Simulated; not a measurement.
**Optical spectrum of WSeS (model structure), level by level**

Settings are changed, step by step, from a base run on WSeS (model structure). The structure is a model built here, which may or may not match a known phase.

Method: DFT, PBE, plane-wave PAW, default files, scalar-relativistic, independent-particle optical response without local fields.

Most raw output is cut from this account.

### Step 1. The structure

The cell holds 3 atoms: 1 W, 1 Se and 1 S. Cell: a = 3.295 Å, b = 3.295 Å, c = 30.277 Å, α = 90.0°, β = 90.0°, γ = 120.0°. The S of the upper face replaced by Se in a single layer of WS2. Vacuum lies along c. The height across the vacuum is the one that the program set for its solve, not the one typed.

### Step 2. Relaxation

Spectra hang on bond lengths, so the cell is first brought to its minimum.

This step: DFT, PBE, plane-wave PAW, default files, scalar-relativistic, relaxation.

File input.yaml:

```yaml
crystal:
  lattice:
    - [3.29540323, 0.0, 0.0]
    - [-1.64770161, 2.85390291, 0.0]
    - [0.0, 0.0, 19.125]
  atoms:
    - { symbol: W, position: [0.0, 0.0, 0.5] }
    - { symbol: Se, position: [0.33333333, 0.66666667, 0.58466425] }
    - { symbol: S, position: [0.33333333, 0.66666667, 0.41533575] }
  periodic: [true, true, false]
kpoints:
  mp_grid: { grid: [8, 8, 1] }
scf:
  occupations: { method: fermi_dirac, width: 0.05 }
hamiltonian:
  xc: pbe
  pseudopotentials: { kind: paw }
output:
  forces: true
  stress: true
relax:
  f_tol: 0.02
  max_steps: 50
  cell: {}
```

Run with:

```
dft run input.yaml --threads 4 --pin off --max-ram 8192MiB --backend cpu --events-out ev --progress --plain --runs-dir out
```

Elapsed: 9.1 s, on 4 threads of Arm Neoverse V2, shared host; peak memory 0.55 GiB.

With the open boundary the program solves in a cell lengthened to 30.3 Å along the normal; volumes below are of that cell.

Relaxation path:

| step | energy less that of the first step (eV) | largest force component (eV/Å) | volume (Å³) |
| --- | --- | --- | --- |
| 1 | 0.0000 | 2.4901 | 284.75 |
| 2 | -0.0757 | 1.6489 | 275.51 |
| 3 | -0.1256 | 0.0880 | 278.00 |
| 4 | -0.1261 | 0.0452 | 277.47 |
| 5 | -0.1262 | 0.0047 | 277.28 |
| 6* | -0.1259 | 0.0046 | 277.28 |

Relaxation steps marked * repeat the geometry before them on a plane-wave basis chosen anew for their cell, so energy and pressure can jump there.

Forces are held to the 6 operations that the run works with; a distortion that breaks them can't arise in this run.

| cell as run | before | after | change |
| --- | --- | --- | --- |
| a (Å) | 3.295 | 3.252 | -1.3 % |
| b (Å) | 3.295 | 3.252 | -1.3 % |

The atoms that moved most (Å, along periodic axes as changes of fractional coordinates times the final cell, across vacuum about the mean position):

| atom | dx | dy | dz | length |
| --- | --- | --- | --- | --- |
| W1 | 0.000 | 0.000 | -0.059 | 0.059 |
| Se2 | 0.000 | 0.000 | 0.035 | 0.035 |
| S3 | 0.000 | 0.000 | 0.023 | 0.023 |

The relaxed structure:

```
W Se S
1.0
     3.25191    0.00000    0.00000
    -1.62596    2.81624    0.00000
     0.00000    0.00000   30.27682
W Se S
1 1 1
Direct
  0.00000 0.00000 0.31390
  0.33333 0.66667 0.37048
  0.33333 0.66667 0.26312
```

The relaxation ends with a largest force component of 0.0046 eV/Å.

### Step 3. Spectrum

The spectrum is a sum over vertical transitions between filled and empty bands at the fixed density, so many empty bands are needed.

This step: DFT, PBE, plane-wave PAW, default files, scalar-relativistic, independent-particle optical response without local fields.

File input.yaml:

```yaml
crystal:
  lattice:
    - [3.2519147104, -2.8e-09, 0.0]
    - [-1.6259573527, 2.8162407515, 0.0]
    - [0.0, 0.0, 30.276815125]
  atoms:
    - { symbol: W, position: [0.0, 0.0, 0.3139014229] }
    - { symbol: Se, position: [0.3333333333, 0.6666666667, 0.3704813718] }
    - { symbol: S, position: [0.3333333333, 0.6666666667, 0.2631243946] }
  periodic: [true, true, false]
kpoints:
  mp_grid: { grid: [8, 8, 1] }
scf:
  occupations: { method: fixed }
hamiltonian:
  xc: pbe
  pseudopotentials: { kind: paw }
output:
  optics:
    e_range: [0, 15]
    de: 0.05
    sigma: 0.1
    nscf_kmesh: { grid: [21, 21, 1] }
    bands: { spectra_wanted_up_to: 15 }
```

Elapsed: 64 s, on 4 threads; peak memory 1.4 GiB.

Read-outs, printed or worked out from the files:

| Quantity | Value |
| --- | --- |
| static polarisability along x | 7.146 Å |
| onset (0.5 % absorbance, or the direct gap if higher) | 1.699 eV |
| strongest absorbance peak | 4.020 eV |
| peak absorbance | 20.63 % |
| least direct gap on the mesh | 1.699 eV |
| bands summed | 69 |
| spectra valid up to | 21.88 eV |
| program's estimate of the k-sum error in Im epsilon | 0.07 % |
| electrons in the f-sum | 22.38 |

The absorbance of the free sheet, E ∥ x or y has structure finer than the step of the table below, so its rows give means over 0.25 eV, whole bins alone (the curve runs from 0 to 15 eV). Peaks (eV: height): 3.050: 20.3, 4.000: 20.6, 5.350: 17.9, 6.400: 18.9, 7.050: 18.1, 8.200: 11.2, 10.900: 14.9.

Absorbance of the free sheet, E ∥ x or y against photon energy; means over each step:

| photon energy (eV) | absorbance of the free sheet, E ∥ x or y (%) |
| --- | --- |
| 1.25 | 0 |
| 1.50 | 0.123 |
| 1.75 | 2.98 |
| 2.00 | 4.30 |
| 2.25 | 4.59 |
| 2.50 | 12.7 |
| 2.75 | 16.3 |
| 3.00 | 18.1 |
| 3.25 | 16.4 |
| 3.50 | 15.3 |
| 3.75 | 14.4 |
| 4.00 | 19.7 |
| 4.25 | 17.8 |
| 4.50 | 17.0 |
| 4.75 | 13.9 |
| 5.00 | 13.0 |
| 5.25 | 16.9 |
| 5.50 | 16.3 |
| 5.75 | 15.9 |
| 6.00 | 15.0 |
| 6.25 | 15.6 |
| 6.50 | 17.1 |
| 6.75 | 14.0 |
| 7.00 | 16.5 |
| 7.25 | 10.4 |
| 7.50 | 8.33 |
| 7.75 | 9.86 |
| 8.00 | 10.4 |
| 8.25 | 10.9 |
| 8.50 | 8.79 |
| 8.75 | 8.63 |
| 9.00 | 9.82 |
| 9.25 | 11.4 |
| 9.50 | 11.5 |
| 9.75 | 11.9 |
| 10.00 | 12.2 |
| 10.25 | 12.4 |
| 10.50 | 13.1 |
| 10.75 | 14.4 |
| 11.00 | 14.1 |
| 11.25 | 12.4 |
| 11.50 | 11.5 |
| 11.75 | 11.4 |
| 12.00 | 10.2 |
| 12.25 | 10.2 |
| 12.50 | 11.1 |
| 12.75 | 10.6 |
| 13.00 | 9.60 |
| 13.25 | 8.12 |
| 13.50 | 8.04 |
| 13.75 | 7.22 |
| 14.00 | 7.75 |
| 14.25 | 8.49 |
| 14.50 | 7.27 |
| 14.75 | 6.55 |

### Step 4. Sum at the mesh points, 20×20×1

Without k·p interpolation the sum runs over the mesh points alone, as most programs do it; it is cheaper and noisier.

Edit input.yaml of step 3 so:

```diff
@@ -22,3 +22,4 @@
     sigma: 0.1
-    nscf_kmesh: { grid: [21, 21, 1] }
+    nscf_kmesh: { grid: [20, 20, 1] }
+    kdotp_interpolation: "off"
     bands: { spectra_wanted_up_to: 15 }
```

Elapsed: 36 s, on 4 threads; peak memory 1.1 GiB; 2.3 min of CPU time.

Numbers from this step:

* least direct gap on the mesh: 1.775 eV
* spectra valid up to: 21.90 eV

The sum runs over mesh points 0.11 Å⁻¹ apart with no interpolation, so peaks are partly noise of the mesh and static values carry its error.

The absorbance of the free sheet has structure finer than the step of the table below, so its rows give means over 0.5 eV, whole bins alone (the curve runs from 0 to 15 eV). Peaks (eV: height): base run 3.05: 20.3, 4.00: 20.6, 5.35: 17.9, 6.40: 18.9, 7.05: 18.1, 8.20: 11.2, 10.90: 14.9; sum at the mesh points, 20×20×1 3.05: 20.9, 4.05: 21.7, 4.35: 19.6, 5.25: 20.6, 5.60: 19.1, 6.35: 18.2, 7.00: 17.7.

The runs together. Absorbance of the free sheet against photon energy; means over each step:

| photon energy (eV) | base run (%) | sum at the mesh points, 20×20×1 (%) |
| --- | --- | --- |
| 1.0 | 0 | 0 |
| 1.5 | 0.545 | 0.604 |
| 2.0 | 4.24 | 4.41 |
| 2.5 | 11.8 | 11.4 |
| 3.0 | 17.2 | 17.4 |
| 3.5 | 14.8 | 15.0 |
| 4.0 | 18.5 | 18.0 |
| 4.5 | 16.5 | 16.4 |
| 5.0 | 13.8 | 14.1 |
| 5.5 | 16.6 | 16.7 |
| 6.0 | 15.0 | 14.8 |
| 6.5 | 16.3 | 16.2 |
| 7.0 | 14.9 | 14.8 |
| 7.5 | 8.63 | 8.76 |
| 8.0 | 10.5 | 10.5 |
| 8.5 | 9.13 | 9.02 |
| 9.0 | 9.96 | 10.1 |
| 9.5 | 11.5 | 11.5 |
| 10.0 | 12.2 | 12.3 |
| 10.5 | 13.2 | 13.2 |
| 11.0 | 13.8 | 13.8 |
| 11.5 | 11.7 | 11.6 |
| 12.0 | 10.5 | 10.4 |
| 12.5 | 10.8 | 10.9 |
| 13.0 | 9.42 | 9.53 |
| 13.5 | 7.84 | 7.71 |
| 14.0 | 7.85 | 7.93 |
| 14.5 | 7.33 | 7.29 |

The static polarisability stays at 7.15 Å and the least direct gap goes from 1.70 to 1.78 eV, in 56 % of the base run's time.

### Step 5. Norm-conserving files

Norm-conserving potentials need a higher cutoff and treat the core region otherwise than PAW, so they check the potentials.

This step: DFT, PBE, plane waves, norm-conserving files, scalar-relativistic, independent-particle optical response without local fields.

Edit input.yaml of step 4 so:

```diff
@@ -16,3 +16,3 @@
   xc: pbe
-  pseudopotentials: { kind: paw }
+  pseudopotentials: { kind: nc }
 output:
@@ -22,4 +22,3 @@
     sigma: 0.1
-    nscf_kmesh: { grid: [20, 20, 1] }
-    kdotp_interpolation: "off"
+    nscf_kmesh: { grid: [21, 21, 1] }
     bands: { spectra_wanted_up_to: 15 }
```

It took 4.6 min on 4 threads; peak memory 4.1 GiB; 18 min of CPU time.

This step gave:

```
static polarisability along x                         : 7.160 Å
onset (0.5 % absorbance, or the direct gap if higher) : 1.697 eV
strongest absorbance peak                             : 4.015 eV
least direct gap on the mesh                          : 1.697 eV
bands summed                                          : 70
spectra valid up to                                   : 22.15 eV
program's estimate of the k-sum error in Im epsilon   : 0.08 %
electrons in the f-sum                                : 23.29
```

The absorbance of the free sheet has structure finer than the step of the table below, so its rows give means over 0.5 eV, whole bins alone (the curve runs from 0 to 15 eV). Peaks (eV: height): base run 3.05: 20.3, 4.00: 20.6, 5.35: 17.9, 6.40: 18.9, 7.05: 18.1, 8.20: 11.2, 10.90: 14.9; norm-conserving files 3.05: 20.3, 4.00: 20.6, 5.35: 17.9, 6.40: 18.8, 7.05: 18.1, 8.20: 11.2, 10.90: 14.9.

The runs together. Table of absorbance of the free sheet by photon energy; means over each step:

| photon energy (eV) | base run (%) | norm-conserving files (%) |
| --- | --- | --- |
| 1.0 | 0 | 0 |
| 1.5 | 0.545 | 0.555 |
| 2.0 | 4.24 | 4.24 |
| 2.5 | 11.8 | 11.9 |
| 3.0 | 17.2 | 17.2 |
| 3.5 | 14.8 | 14.8 |
| 4.0 | 18.5 | 18.5 |
| 4.5 | 16.5 | 16.4 |
| 5.0 | 13.8 | 13.8 |
| 5.5 | 16.6 | 16.6 |
| 6.0 | 15.0 | 15.0 |
| 6.5 | 16.3 | 16.2 |
| 7.0 | 14.9 | 14.9 |
| 7.5 | 8.63 | 8.68 |
| 8.0 | 10.5 | 10.5 |
| 8.5 | 9.13 | 9.10 |
| 9.0 | 9.96 | 9.95 |
| 9.5 | 11.5 | 11.5 |
| 10.0 | 12.2 | 12.1 |
| 10.5 | 13.2 | 13.1 |
| 11.0 | 13.8 | 13.8 |
| 11.5 | 11.7 | 11.7 |
| 12.0 | 10.5 | 10.4 |
| 12.5 | 10.8 | 10.8 |
| 13.0 | 9.42 | 9.43 |
| 13.5 | 7.84 | 7.79 |
| 14.0 | 7.85 | 7.85 |
| 14.5 | 7.33 | 7.31 |

The static polarisability hardly moves (7.146 to 7.160 Å), the least direct gap stays at 1.70 eV, the onset stays at 1.70 eV and the strongest peak hardly moves (4.020 to 4.015 eV), at 4.4 times the base run's time.

### Step 6. The ladder

Times are for 4 threads of Arm Neoverse V2, shared host. Results by setting:

| no. | run | least direct gap on the mesh (eV) | static polarisability along x (Å) | time | memory (GiB) |
| --- | --- | --- | --- | --- | --- |
| 1 | spectrum | 1.699 | 7.146 | 64 s | 1.4 |
| 2 | sum at the mesh points, 20×20×1 (k not converged) | 1.775 | 7.146 | 36 s | 1.1 |
| 3 | norm-conserving files | 1.697 | 7.160 | 4.6 min | 4.1 |

### Step 7. Summary of results

```json
{"static polarisability along x": "7.15 Å", "onset (0.5 % absorbance, or the direct gap if higher)": "1.70 eV", "strongest absorbance peak": "4.02 eV", "peak absorbance": "20.6 %"}
```

The static polarisability changes by under 1 % in “norm-conserving files” and “sum at the mesh points, 20×20×1”. Lines 0.1 eV wide carry a tail of absorption under the direct gap, past the threshold already at 1.61 eV. Across the runs of step 6 the least direct gap on the mesh runs from 1.70 eV (norm-conserving files) to 1.78 eV (sum at the mesh points, 20×20×1 (k not converged)), while the wall time spans a factor of 7.8. Excitons and phonon-assisted transitions are missing, and so are local fields; PBE gaps are as a rule too small, which pulls the onset down and the polarisability up. In the base run ε includes the program's bounded estimate of what the bands above those summed add. Spin-orbit coupling is left out although heavy atoms are present. In the base run the cell is 30.3 Å high, and the in-plane polarisability is (ε − 1) times that height over 4π; a run in another cell uses its own height.

[Logs are printed without paths, hosts, clocks, repeated set-up lines and the standing remarks that a program may print on its own settings, such as how far it seeks lower states.]

[Hosts, paths, dates, database ids (printed as entryN), source tags and the programs' standing remarks are cut or masked in the printed files.]
